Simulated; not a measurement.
## Predicting a coupling of CrAgS2 from a short series in isotropic strain

How does one exchange coupling of CrAgS2 follow strain? One row of the series is withheld as a test of the fit.

Program: an electronic-structure code. Level of theory: PBEsol with U = 3.5 eV on Cr d; plane-wave spin-polarised DFT, collinear, PAW, exchange couplings from one run's states; PAW set soft_1. Results are calculated unless marked as measured.

The database entry behind the starting cell differs from later determinations by our own check (c about 0.3 % short), so it need not match the best structure at ambient conditions.

## 1. Starting point

The structure is trigonal, space group R3m (No. 160). Conventional cell: a = 3.497 Å, b = 3.497 Å, c = 20.481 Å, α = 90.00°, β = 90.00°, γ = 120.00°. Cr has 6 S at 2.39 to 2.45 Å nearest. Nearest to Ag lie 4 S at 2.36 to 2.71 Å. Nearest to S lie 1 Ag at 2.36 Å and 3 Cr at 2.39 Å. Nearest to S lie 3 Cr at 2.45 Å and 3 Ag at 2.71 Å. Farther neighbours and most contacts between anions are not listed.

## 2. The reference run

input.yaml reads:

```yaml
crystal:
  lattice:
    - [1.7487, 1.0096124157, 6.827]
    - [-1.7487, 1.0096124157, 6.827]
    - [0.0, -2.0192248315, 6.827]
  atoms:
    - { symbol: Cr, position: [0.0, 0.0, 0.0], spin: 2.9 }
    - { symbol: Ag, position: [0.156, 0.156, 0.156] }
    - { symbol: S, position: [0.2713, 0.2713, 0.2713] }
    - { symbol: S, position: [0.7341, 0.7341, 0.7341] }
magnetization:
  spin_polarized: true
kpoints:
  mp_grid: { grid: [10, 10, 10] }
  band_path:
    path:
      - [0.0, 0.0, 0.0]
      - [-0.5, -0.5, -0.5]
      - [-0.5, -0.1812466927, -0.8187533073]
      - [-0.1812466927, 0.1812466927, -0.5]
      - [0.0, 0.0, -0.5]
      - [0.0, 0.0, 0.0]
      - [0.0, 0.3406233464, -0.3406233464]
    npoints: 11
hamiltonian:
  xc: pbesol
  hubbard:
    sites: [{ species: Cr, l: d, u_eff: 3.5, starting_ns: occupation_matrices }]
    projectors: ortho-atomic
  pseudopotentials: { kind: paw, paw: { folder: soft_1 }, xc_functional: pbe }
scf:
  occupations: { method: fermi_dirac, width: 0.05 }
  lower_state_search: "off"
output:
  write_bands: true
  eigenstates:
    nscf_kmesh: { grid: [10, 10, 10] }
    top_band: c46
    exchange_couplings: { magnetic: [{ species: Cr }] }
checkpoint:
  read: ground.run
```

The run is started by

```sh
> dft run input.yaml --threads 4 --pin off --max-ram 8192MiB --backend cpu --events-out ev --progress --plain --runs-dir out
```

Numbers of over 12 decimals in the logs are rounded to 6 here.

Log:

```text
[...]
k-point 1 ↑: bands = [... 19 lower, 7.3667, 7.5148, 9.0818, 9.5836, 10.0339, 11.6793, 12.1083, 12.6124, ... 2 higher]
  k-point 2 ↑: bands = [... 19 lower, 7.1591, 7.4947, 8.8134, 9.5077, 9.8655, 10.9871, 11.9470, 13.3287, ... 2 higher]
  k-point 115 ↓: bands = [... 19 lower, 9.5670, 9.5670, 12.8196, 12.8196, 13.1208, 14.2806, 14.3316, 14.3316, ... 2 higher]
Occupation matrices written to <dir>
[key lines of the parts left out:]
SCF converged after 12 iterations
Magnetization: 3.0000 μB (24.0000 up, 21.0000 down)
Free energy (F): -12641.021192 eV
Fermi energy:    10.321127 eV
```

It took 8.1 min on 4 threads of Arm Neoverse V1, shared host; peak memory 2.4 GiB.

The state is ferromagnetic, the couplings are taken by the formula for constrained moments, and E = −Σ J_ij e_i·e_j over ordered pairs of unit vectors. The series follows the Cr–Cr pairs at 3.50 Å that are the strongest in this run. The other runs scale the cell and the atoms with it by 1 + ε, without relaxing, and converge the same order anew.

## 3. The series

| strain ε (%) | J (meV) | mean-field temperature (K) | largest moment (μB) | cheapest rotation on the mesh | gap |
| --- | --- | --- | --- | --- | --- |
| -4 | 3.19 | 135 | 2.73 | negative | open |
| -2 | ? | ? | ? | ? | ? |
| 0 | 4.687 | 204 | 2.93 | negative | open |
| +2 | 5.17 | 225 | 3.03 | negative | open |

The cheapest rotation is the lowest energy of a small turn of the moments; a negative one marks a state that is not the lowest by its couplings. Wanted: J at strain ε = -2 %.

## 4. The fit

J is a net of several terms, and no law is assured; as a first guess try a power of the distance, |J| ∝ d^(−n), a straight line of ln|J| against ln(1 + ε): ln|J| = a + b ln(1 + ε), with n = −b.

| x = ln(1 + ε) | y = ln\|J\| | x − x̄ | y − ȳ | fit |
| --- | --- | --- | --- | --- |
| -0.04082 | 1.160 | -0.0338 | -0.289 | 1.173 |
| 0 | 1.545 | 0.00701 | 0.0956 | 1.507 |
| 0.01980 | 1.643 | 0.0268 | 0.194 | 1.669 |

With x̄ = -0.007006 and ȳ = 1.449, least squares gives b = Σ(x − x̄)(y − ȳ)/Σ(x − x̄)² = 8.183 and a = ȳ − b x̄ = 1.507. At x = -0.02020 the line gives y = 1.341, so J = 3.82 meV.

## 5. What came out

```yaml
j_predicted_by_the_fit: 3.82 meV
j_of_the_withheld_run: 4.07 meV
mean_field_temperature_of_the_withheld_run: 176 K
largest_moment_of_the_withheld_run: 2.83 μB
its_cheapest_rotation_and_gap: negative, open
```

What this shows: The fit predicts 3.82 meV, and the withheld run gave 4.07 meV: a miss of 6.0 %. The line holds the rows used within 4 % of J. The mean exponent is n = -8.2; between neighbouring rows it runs from -9.4 to -5.0. This coupling grows as the lattice expands, against what falling overlap alone would give. In 4 of the 4 runs the program gave no Tyablikov temperature (state not lowest). In every row the state is not the lowest by its own couplings, so another order may lie lower. Where the cheapest rotation is negative the state is not the lowest by its own couplings, or nearly so, and the mean-field temperature can be that of another order; the fit is made on J alone.

Caveats: Computed site moments are counted inside spheres whose size follows the cell. Atoms were strained with the cell and not relaxed. Temperatures are mean-field values for classical spins, which lie above the model's own transition. Against total energies, these couplings put the other orders at 40 meV («antiferro q=(0,0,1/2) +−», self-consistent 38) a magnetic atom above «ferro +» (free energies at a smearing of 0.05 eV; pairs out to 10.6 Å, the last 1 Å of which moves the sums by up to 0.29 meV; q in fractions of the reciprocal vectors of the smallest cell). The cell is a database entry; whether it is the phase that this substance takes at low temperature was not checked, so the results belong to this structure alone. The program's own search for lower states was off in the run that this rests on.

[Logs and program files are shortened in this print: banners, set-up blocks, solver, clock and traceback lines can be left out without a mark of their own.]

[Logs are printed without paths, hosts, clocks, repeated set-up lines and the standing remarks that a program may print on its own settings, such as how far it seeks lower states.]

[Hosts, paths, dates, database ids (printed as entryN), source tags and the programs' standing remarks are cut or masked in the printed files.]

[Where a cell is said to come from a database of computed structures, the database is the Materials Project.]
